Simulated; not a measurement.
# I_C in SiC (F-43m), charge 0, part 2 of 2

One charge state (0) of a substitutional impurity in SiC (F-43m), run in a cell of 54 host atoms with 1 C taken out and 1 I put in.

Plane-wave PAW DFT, r2SCAN; relaxation and single points of a defect supercell.

So far: The starting structure; Geometry, r2SCAN.

## (2) Geometry, r2SCAN (continued)

Level of this step: plane-wave PAW DFT, r2SCAN; relaxation of all atoms of a defect supercell; PAW set soft_1.

Step by step:

| step | energy less that of the first step (eV) | largest force component (eV/Å) |
| --- | --- | --- |
| 1 | 0.0000 | 14.9662 |
| 2 | -11.9428 | 6.7365 |
| 3 | -17.9023 | 2.6906 |
| 4 | -19.3803 | 0.3510 |
| 5 | -19.4331 | 0.1882 |
| 6 | -19.4395 | 0.1167 |
| 7 | -19.4415 | 0.0301 |
| 8 | -19.4419 | 0.0182 |
| 9 | -19.4422 | 0.0182 |
| 10 | -19.4427 | 0.0462 |
| 11 | -19.4874 | 0.1569 |
| 12 | -19.4922 | 0.2641 |
| 13 | -19.5101 | 0.1406 |
| 14 | -19.5166 | 0.0887 |
| 15 | -19.4934 | 0.3108 |
| 16 | -19.5194 | 0.0552 |
| 17 | -19.5000 | 0.2485 |
| 18 | -19.5198 | 0.0280 |
| 19 | -19.5199 | 0.0051 |

Relaxation steps 15, 17 were tried and not accepted.

The atoms that moved most (Å, from the sites as typed, ahead of the random displacement):

| atom | dx | dy | dz | length |
| --- | --- | --- | --- | --- |
| Si27 | -0.386 | -0.374 | -0.386 | 0.662 |
| Si33 | 0.365 | -0.350 | 0.365 | 0.624 |
| Si29 | 0.254 | 0.269 | -0.251 | 0.447 |
| Si45 | -0.251 | 0.269 | 0.254 | 0.447 |
| I28 | -0.007 | -0.083 | -0.007 | 0.084 |
| C22 | -0.033 | 0.042 | -0.033 | 0.063 |
| C34 | 0.035 | 0.038 | 0.035 | 0.062 |
| C26 | -0.033 | -0.029 | 0.042 | 0.061 |

The largest force component ends at 0.0051 eV/Å, within the tolerance of 0.02 eV/Å. The energy fell by 19.52 eV, counted from the randomly displaced start.

Neighbours of I28 at the end:

| atom | distance (Å) |
| --- | --- |
| Si45 | 2.383 |
| Si29 | 2.383 |
| Si33 | 2.472 |
| Si27 | 2.493 |
| C10 | 3.061 |
| C26 | 3.061 |
| C32 | 3.069 |
| C16 | 3.069 |
| C44 | 3.117 |
| C12 | 3.117 |
| C22 | 3.120 |

Among the atoms that came to bonding distance: Si27–Si9 2.54 Å (from 3.08); Si27–Si21 2.55 Å (from 3.08); Si27–Si25 2.54 Å (from 3.08).

## (3) Single point on the relaxed structure

This run also reports how far each state near the gap is spread, and the spin density at the nuclei.

The input, q0_M1.point/input.yaml:

```yaml
crystal:
  checkpoint: "../q0_M1.relax.run"
  host: checkpoint
basis:
  ecutwfc: 500
  xc_grid: 2
hamiltonian:
  xc: r2scan
  pseudopotentials: { kind: paw, paw: { folder: soft_1 } }
kpoints:
  mp_grid: { grid: [2, 2, 2], shift: [0.5, 0.5, 0.5] }
magnetization:
  spin_polarized: true
  initial_magnetization: 1
  spin_locking: { lock_magnetization: hard }
scf:
  occupations: { method: fixed }
  max_iter: 80
output:
  forces: true
  eigenvalues: true
  charged_corrections:
    epsilon: 7.06
    static_epsilon: 10.43
    defect_position: [0.416667, 0.416667, 0.416667]
  eigenstates: { localisation: true }
  populations: true
  efg: {}
  band_densities: [{ bands: [v1, v1] }, { bands: [c1, c1] }]
  write_density: true
  write_potential: true
  volumetric_format: npy
checkpoint:
  read: "../q0_M1.relax.run"
  write: "../q0_M1.point.run"
  compress: false
  write_wavefunctions: false
  write_every: 100000
```

Launch:

```console
$ dft run input.yaml --threads 4 --pin off --max-ram 7536MiB --backend cpu --events-out ev --progress --plain --runs-dir out
```

Numbers of over 12 decimals in the logs are rounded to 6 here.

What it wrote:

```text
[...]
crystal.checkpoint: the structure is that of <dir>, a `relax` run, at its step 19: its result, under r2scan at a charge of 0 e; 54 atoms read, 0 with a starting moment; crystal.structure_sha256 for this input is
I: output.efg is read without spin–orbit coupling, which moves field gradients at and beside such atoms by some per cent and up to a factor of two; PAW files take it under magnetization.noncollinear and magnetization.spin_orbit
[...]
Crystal: 54 atoms, lattice volume = 558.142 Å³
Basis set: ecut = 500 eV, 14163 PW (Γ), exchange–correlation on 144×144×144 points (8 copies of the dense FFT grid, shifted against one another)
Bands: 169, of which v1, the nominal top of the filled ones, is band 115 counted from 1 (114 counted from 0)
Symmetry: 1 space group operations
[...]
k-points: 4 of 8 (time reversal used)
[...]
Stability of the state it starts from, as read at its close in the collinear treatment: not read, because the mixer in use, unlike msr1, does not test its closes by its own steps (another_mixer); its run was given moments
Starting moments: Σ|m| = 1 μB on 54 of 54 sites; this step starts from the density that it was given
[...]
SCF iter   1: F=—  HF=-31331.881816 eV  |F-HF|=—  |Δ(HF+E_count)|=         —  Δρ=4.01e-7 (↑4.01e-7 ↓3.95e-7)  dr2=3.09e-9  dr2_τ=8.51e-12  dr2_m=1.33e-11  M=1.000 μB ∫|m|=1.264 μB  β_m=1.20  ethr=4.27e-12  ⟨swp⟩=3.6  Hψ=3181  notcnv=0
[...]
SCF iter   2: F=-31331.881816 eV  HF=-31331.881816 eV  |F-HF|=6.08e-10  |Δ(HF+E_count)|=  6.51e-10  Δρ=3.13e-7 (↑3.03e-7 ↓3.13e-7)  dr2=1.85e-9  dr2_τ=4.88e-12  dr2_m=5.24e-12  M=1.000 μB ∫|m|=1.264 μB  ethr=1.35e-12  ⟨swp⟩=7.0  Hψ=5923  notcnv=0
SCF 1 converged in 2 iterations: F = -31331.881816 eV  dr2 = 1.85e-9
[...]
this state was not tested for a lower state beside it, because the mixer in use, unlike msr1, does not test its closes by its own steps (another_mixer; see scf.mixing.algorithm and scf.lower_state_search)
SCF converged after 2 iterations
Magnetization: 1.0000 μB (115.0000 up, 114.0000 down)
Absolute magnetization: 1.2672 μB (∫|ρ↑−ρ↓|, with the PAW one-centre terms)
[...]
Per-site moments (μB) at R_I (Å): [(0.000393115, 0.774614), (0.00550396, 0.774614), (0.00629399, 0.768803), [... 51 left out ...]
Free energy (F): -31331.881816 eV
[...]
Internal energy: -31331.881816 eV  (E = F + TS)
E sigma→0 (E₀):  -31331.881816 eV
Fermi energy:    12.164424 (↑ 12.164424, ↓ 11.867782) eV
[...]
--- Forces (eV/Å), atoms counted from 1 ---
  atom   1  Si     0.00049542     0.00049979     0.00060460
  atom   2  C      0.00081865    -0.00110155    -0.00149937
  [... 9 atoms left out ...]
  atom  12  C     -0.00200405    -0.00129413     0.00016622
  [... 3 atoms left out ...]
  atom  16  C     -0.00079137    -0.00041595    -0.00133804
  [... 9 atoms left out ...]
  atom  26  C      0.00099204    -0.00077855     0.00073411
  atom  27  Si     0.00508483     0.00212674     0.00089585
  atom  28  I     -0.00023649    -0.00235531    -0.00204021
  atom  29  Si     0.00130046    -0.00413339     0.00120108
  [... 2 atoms left out ...]
  atom  32  C     -0.00188998    -0.00110008    -0.00061560
  atom  33  Si     0.00166338     0.00222089    -0.00241831
  [... 10 atoms left out ...]
  atom  44  C     -0.00215095    -0.00162243     0.00111906
  atom  45  Si     0.00347077    -0.00024637    -0.00216965
  [... 9 atoms left out ...]
  max |Σ_I F_I| component: 1.09e-3 eV/Å
--- PAW observables at the nuclei: V_zz in 10²¹ V/m², potentials from the cell's mean, atoms counted from 1 ---
  [... 22 lines on atoms farther from the defect left out ...]
  atom  12  C  V_zz =    +0.846570   η = 0.6496   by run symmetry: allowed
            electrostatic potential = -419.168773 V   contact ρ = 865.666143 e/Å³   contact ρ_s (e/Å³): all electrons -0.008908, valence -0.006507
  [... 6 lines on atoms farther from the defect left out ...]
  atom  16  C  V_zz =    +0.861079   η = 0.7360   by run symmetry: allowed
[...]
atom  26  C  V_zz =    +0.822976   η = 0.6055   by run symmetry: allowed
[...]
atom  27  Si V_zz =    +3.582202   η = 0.1664   by run symmetry: allowed
[...]
atom  28  I  V_zz =   -14.740925   η = 0.5955   by run symmetry: allowed
[...]
atom  29  Si V_zz =    +8.140891   η = 0.0683   by run symmetry: allowed
[...]
atom  32  C  V_zz =    +0.861364   η = 0.7363   by run symmetry: allowed
[...]
atom  33  Si V_zz =    +4.588645   η = 0.1229   by run symmetry: allowed
[...]
atom  44  C  V_zz =    +0.846756   η = 0.6504   by run symmetry: allowed
[...]
atom  45  Si V_zz =    +8.140723   η = 0.0675   by run symmetry: allowed
[...]
--- Band table (eV; the first three rows and the last of 8) ---
[...]
[... further k-points left out ...]
--- Löwdin populations: 54 sites ---
  site symbol       q [e]    m [muB]
     0     Si      2.9546     0.0014
     1      C      4.9793     0.0072
  [... 9 atoms left out ...]
    11      C      4.9830     0.0018
  [... 3 atoms left out ...]
    15      C      4.9919     0.0306
  [... 9 atoms left out ...]
    25      C      4.9950     0.0315
    26     Si      3.1921     0.1814
    27      I     16.2750     0.0445
    28     Si      3.0943    -0.0196
  [... 2 atoms left out ...]
    31      C      4.9919     0.0306
    32     Si      3.1720     0.1819
  [... 10 atoms left out ...]
    43      C      4.9831     0.0018
    44     Si      3.0942    -0.0196
  [... 9 atoms left out ...]
  spilling = 0.011520 (of n_electrons = 229.000000)
--- Band densities, each state counted as filled ---
  window                                       electrons  max residual (eV)  cut levels
  bands: [v1, v1]                    1.000000 + 1.000000             1.6e-5           0
  bands: [c1, c1]                    1.000000 + 1.000000             9.0e-5           0
```

It took 59 s on 4 threads of Arm Neoverse V1, shared host; peak memory 2.8 GiB.

States next to the filling edge at the first k-point, on the run's own zero (eigenstates.tsv). The participation number counts the atoms that a state is spread over, of 54; bands count from 0.

| spin | band | energy (eV) | occupation | participation | largest share on | share |
| --- | --- | --- | --- | --- | --- | --- |
| down | 108 | 9.271 | 1.00 | 22.1 | C34 | 0.11 |
| down | 109 | 9.345 | 1.00 | 39.7 | I28 | 0.04 |
| down | 110 | 9.402 | 1.00 | 34.1 | I28 | 0.06 |
| down | 111 | 9.843 | 1.00 | 39.7 | I28 | 0.04 |
| down | 112 | 9.886 | 1.00 | 33.1 | I28 | 0.07 |
| down | 113 | 11.868 | 1.00 | 29.9 | Si27 | 0.11 |
| down | 114 | 12.302 | 0.00 | 30.9 | Si33 | 0.11 |
| down | 115 | 12.406 | 0.00 | 32.7 | Si29 | 0.07 |
| down | 116 | 12.926 | 0.00 | 30.6 | Si27 | 0.10 |
| down | 117 | 13.310 | 0.00 | 43.1 | I28 | 0.04 |
| down | 118 | 13.323 | 0.00 | 41.5 | I28 | 0.05 |
| up | 109 | 9.327 | 1.00 | 39.5 | I28 | 0.05 |
| up | 110 | 9.380 | 1.00 | 33.7 | I28 | 0.06 |
| up | 111 | 9.822 | 1.00 | 39.7 | I28 | 0.04 |
| up | 112 | 9.858 | 1.00 | 33.7 | I28 | 0.07 |
| up | 113 | 11.247 | 1.00 | 23.0 | Si27 | 0.12 |
| up | 114 | 11.748 | 1.00 | 23.9 | Si33 | 0.12 |
| up | 115 | 12.438 | 0.00 | 34.0 | Si45 | 0.07 |
| up | 116 | 12.689 | 0.00 | 30.4 | Si29 | 0.09 |
| up | 117 | 13.255 | 0.00 | 44.5 | Si13 | 0.04 |
| up | 118 | 13.309 | 0.00 | 41.6 | I28 | 0.05 |
| up | 119 | 13.422 | 0.00 | 47.0 | Si1 | 0.04 |

Under r2SCAN at the first k-point of a 2×2×2 shifted mesh, the highest filled state is spin down, spread over 30 of 54 atoms, and the lowest empty one, 0.43 eV above it, is spin down, spread over 31 of 54 atoms.

Löwdin populations of the atoms near the centre, and their excess over far atoms of the same element, which can also hold differences between inequivalent host sites (the log counts sites from 0):

| atom | distance from the centre (Å) | electrons | excess |
| --- | --- | --- | --- |
| I28 | 0.08 | 16.275 | - |
| Si45 | 2.33 | 3.094 | 0.133 |
| Si29 | 2.33 | 3.094 | 0.133 |
| Si33 | 2.51 | 3.172 | 0.210 |
| Si27 | 2.55 | 3.192 | 0.230 |
| C44 | 3.11 | 4.983 | 0.005 |
| C12 | 3.12 | 4.983 | 0.005 |
| C32 | 3.12 | 4.992 | 0.014 |

The atoms' spheres hold 0.35 of the 1 μB, none over 0.04 μB.

Isotropic hyperfine couplings from the contact spin densities (Fermi contact term with core polarisation, no dipolar part), the largest:

| atom | isotope | distance from the centre (Å) | contact spin density (e/Å³) | A (MHz) |
| --- | --- | --- | --- | --- |
| I28 | 127I | 0.08 | 0.608 | 81.1 |
| Si33 | 29Si | 2.51 | 0.546 | -71.8 |
| Si27 | 29Si | 2.55 | 0.496 | -65.3 |
| C20 | 13C | 5.32 | 0.204 | 34.0 |
| C4 | 13C | 5.32 | 0.204 | 34.0 |
| C32 | 13C | 3.12 | 0.186 | 31.0 |
| C16 | 13C | 3.12 | 0.186 | 31.0 |
| C22 | 13C | 3.13 | 0.182 | 30.3 |
| C34 | 13C | 3.13 | 0.168 | 27.9 |
| C26 | 13C | 3.12 | 0.163 | 27.1 |

Spin density in the ac plane at fractional y = 0.417, through the centre, with atoms of C and I within 0.45 Å of it.

Ten even steps from '0' (-0.21 × 1e-2 e/Å³) to '9' (2.78 × 1e-2 e/Å³), each cell a mean:
```
22100111122100121000100001
11100000000000011000000000
00100000000000000000000000
00000000121000000000000000
10000000134210000000000001
11000000012210000000000000
01100000000110000000000000
00000000000111000000000000
10000000000011000000000011
21100000011100000000000012
32100000011110000000000012
22100001101111000110000000
02100001100111100111100000
24421000111111110111220001
36984210012101110001331012
33453321001100111000121002
11000022100111000000011001
10000001210011000000000011
10002200221000000000000001
22101210133100000000000000
03410010166100000000000000
11451000179311110010000111
33233100147322211011100112
33101211233102321001100012
```
Columns run along a (9.2 Å), rows up along c (9.2 Å). Atoms in or near the plane, at fractional coordinates: C at (0.08, 0.08), C at (0.08, 0.42), C at (0.08, 0.75), C at (0.42, 0.08), I at (0.41, 0.41), C at (0.42, 0.75), C at (0.75, 0.08), C at (0.75, 0.42), C at (0.75, 0.75).

Electrostatic potential energy in the ac plane at fractional y = 0.417, through the centre, with atoms of C and I within 0.45 Å of it. With pseudopotentials it is smooth inside the atoms' cores, unlike the true potential.

Ten even steps from '0' (-44 eV) to '9' (13 eV), each cell a mean:
```
47999974458999864468999853
57899987568999986568999975
78999999888999998888999998
77899999877899999878999999
52379999841489999732699999
50027878840048999720169999
84116866773027877861048877
68668876688668854677568754
57999987789999864468999853
57999998889999986568999975
78999998778999998888999998
77899997433689999877999999
52379997235348999832599999
50038998348735899830069999
74127998636843789862048877
67667888863333788777568755
47899877887545787667899854
56899876789888998767899975
78999987889999999877899998
87899999888999999988899999
52479999853589999743699999
60038999840048999820069999
83016877872027877861048877
68657864577557854677568754
```
Columns run along a (9.2 Å; values clipped at the 3rd and 97th percentile), rows up along c (9.2 Å). Atoms in or near the plane, at fractional coordinates: C at (0.08, 0.08), C at (0.08, 0.42), C at (0.08, 0.75), C at (0.42, 0.08), I at (0.41, 0.41), C at (0.42, 0.75), C at (0.75, 0.08), C at (0.75, 0.42), C at (0.75, 0.75).

Valence density in the ac plane at fractional y = 0.417, through the centre, with atoms of C and I within 0.45 Å of it. It is the smooth field of the valence electrons, not physical close to the nuclei.

Ten steps, logarithmic in the rise over the least value, from '0' (0 e/Å³) to '9' (13 e/Å³), each cell a mean:
```
22333222123333321122333221
22111112222111122222111122
33210012333200012332100013
44321002344310002344210013
45542112355532012455421013
45554222355553212455543113
45554322345554322345554322
34444322234444322234444322
22222222222222221222332221
22111112222111112222111122
33210012333200012332100013
44320013455320002344310013
55542013588742102455431013
45553112589974212355543223
45554322479985322345554323
34444322246875322234444322
22333322223443322223332221
22111222222222212222211122
33210012232100012232210012
44320012343210002344310013
45542112355431002455431013
45554212355553212455543113
45554322345554322345554322
34444332234554322234444322
```
Columns run along a (9.2 Å), rows up along c (9.2 Å). Atoms in or near the plane, at fractional coordinates: C at (0.08, 0.08), C at (0.08, 0.42), C at (0.08, 0.75), C at (0.42, 0.08), I at (0.41, 0.41), C at (0.42, 0.75), C at (0.75, 0.08), C at (0.75, 0.42), C at (0.75, 0.75).

From the caveats of place-levels on the r2SCAN run of this state at a 2×2×2 shifted mesh, each cut to its opening words:

- charge 0 (1 μB): a band-filling correction moves a carrier to the host's band edge, which changes its energy by -0.078 eV
- charge 0 (1 μB): flagged: stability check not made

## (4) What came out

| Quantity | Value |
| --- | --- |
| charge | 0 |
| total moment | 1.00 μB, locked in the input |
| energy gained in the first finished relaxation of this state as set up | 19.52 eV, from the randomly displaced start |
| largest displacement from the ideal sites | 0.66 Å |
| neighbours of I28 | Si 2.38, Si 2.38, Si 2.47, Si 2.49, C 3.06, C 3.06, C 3.07, C 3.07, C 3.12, C 3.12, C 3.12 Å |
| move of I28 off its site | 0.08 Å |
| highest filled state at the first k-point | spin down, spread over 30 of 54 atoms |
| lowest empty state at the first k-point | 0.43 eV above it, spin down, spread over 31 of 54 atoms |

What this shows: At charge 0 the cell relaxes by 19.52 eV from its start (a figure that depends in part on that start) in its first finished relaxation; after the last one (r2SCAN) atoms stand up to 0.66 Å from the ideal sites; at the first k-point the highest filled state is spread over 30 of 54 atoms and the lowest empty one lies 0.43 eV above it. place-levels (r2SCAN) holds charge 0 at 1 μB, and puts (+1/0) at 1.95 eV (with band filling) (no change of the lowest state) and (0/−1) at 1.88 eV (with band filling) (no change of the lowest state) above the valence top, with a gap of 1.71 eV. The energy fell by 19.520 eV from the randomly displaced start; against the sites as typed, Si27 ends farthest off, by 0.66 Å. Under r2SCAN at a 2×2×2 shifted mesh, the place-levels run that reads this state adds a band-filling term of -0.08 eV, which it does where it finds carriers beyond a band edge of the host. Under r2SCAN the spin or a carrier reads as spread out; as far as it is, those hyperfine couplings shrink as the cell grows and aren't those of a centre alone. Limits: r2SCAN makes the gap too small and tends to spread out bound carriers; spin–orbit coupling, which can matter with heavy atoms, is left out.

[Logs are printed without paths, hosts, clocks, repeated set-up lines and the standing remarks that a program may print on its own settings, such as how far it seeks lower states.]

[Hosts, paths, dates, database ids (printed as entryN), source tags and the programs' standing remarks are cut or masked in the printed files.]

[A defect's name tells the site on which it was built; relaxed atoms can leave that site.]

[For some hosts the program warned that the k-mesh of the response run may be too coarse for force constants and the static dielectric constant; such warnings are not shown here.]
